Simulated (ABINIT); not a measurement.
Two runs on BN (Qingsongite).

Symmetry: F-43m, No. 216, cubic system. Conventional cell: a = 3.615 Å, b = 3.615 Å, c = 3.615 Å, α = 90.00°, β = 90.00°, γ = 90.00°. Nearest to B lie 4 N at 1.57 Å. N has 4 B at 1.57 Å nearest. Farther neighbours and most contacts between anions are not listed.

```
B N
1.0
     0.00000    1.80750    1.80750
     1.80750    0.00000    1.80750
     1.80750    1.80750    0.00000
B N
1 1
Direct
  0.00000 0.00000 0.00000
  0.25000 0.25000 0.25000
```

The cell and positions come from the Crystallography Open Database and are kept as given unless a step says otherwise.

The first (ABINIT, G0W0 on LDA, norm-conserving files, 6×6×6 mesh, 60 bands, screening to 244.9 eV, Godby-Needs plasmon pole) moved the gap on the mesh from 4.42 eV to 6.19 eV.

Question: What gap does the second give (ABINIT, evGW0 on LDA, norm-conserving files, 6×6×6 mesh, 60 bands, screening to 244.9 eV, Godby-Needs plasmon pole, carried to self-consistency)?

6.43 eV, that is +0.23 eV from the first. Updating the levels in G widens the gap a little.

The 6×6×6 mesh is coarse for this cell, which bears on the long-range parts of exchange and screening.

Measured cost of this study's runs, whether or not they are used above (ABINIT, LDA, BN, 2 atoms, cutoff 36 Ha), all on 8 MPI ranks of Arm Neoverse N1, shared host:

| run | k-mesh | bands | screening cutoff | frequencies | runs | wall time |
| --- | --- | --- | --- | --- | --- | --- |
| SCF | 10×10×10 | – | – | – | 1 | 4.8 s |
| states at fixed density | 6×6×6 | 68 | – | – | 1 | 5 s |
| screening | 6×6×6 | 60 | 9 Ha | plasmon pole | 1 | 11 s |
| G0W0 self-energy | 6×6×6 | 60 | 9 Ha | plasmon pole | 1 | 6.3 s |
| evGW0 self-energy, one cycle | 6×6×6 | 60 | 9 Ha | plasmon pole | 3 | 92 to 93 s each |

Each time is that of one step. Some steps read the files of earlier runs, which need not all be listed here.

[Paths, hosts, dates, memory and timing lines, banners, echoed tables and standing remarks are left out of the program output.]

[Logs are printed without paths, hosts, clocks, repeated set-up lines and the standing remarks that a program may print on its own settings, such as how far it seeks lower states.]

[Runs of the session that timed out or met a known fault of the program may be left out.]

[Hosts, paths, dates, database ids (printed as entryN), source tags and the programs' standing remarks are cut or masked in the printed files.]

[G0W0 gaps are taken among the corrected bands and points alone; a level outside them can change the order at an edge.]

[Where the unnamed code stands beside ABINIT at settings called matched, ABINIT's density can come from a denser mesh and the files from another edition; pairs whose starting gaps differed by over 0.03 eV were left out, so agreement reads better than it is.]
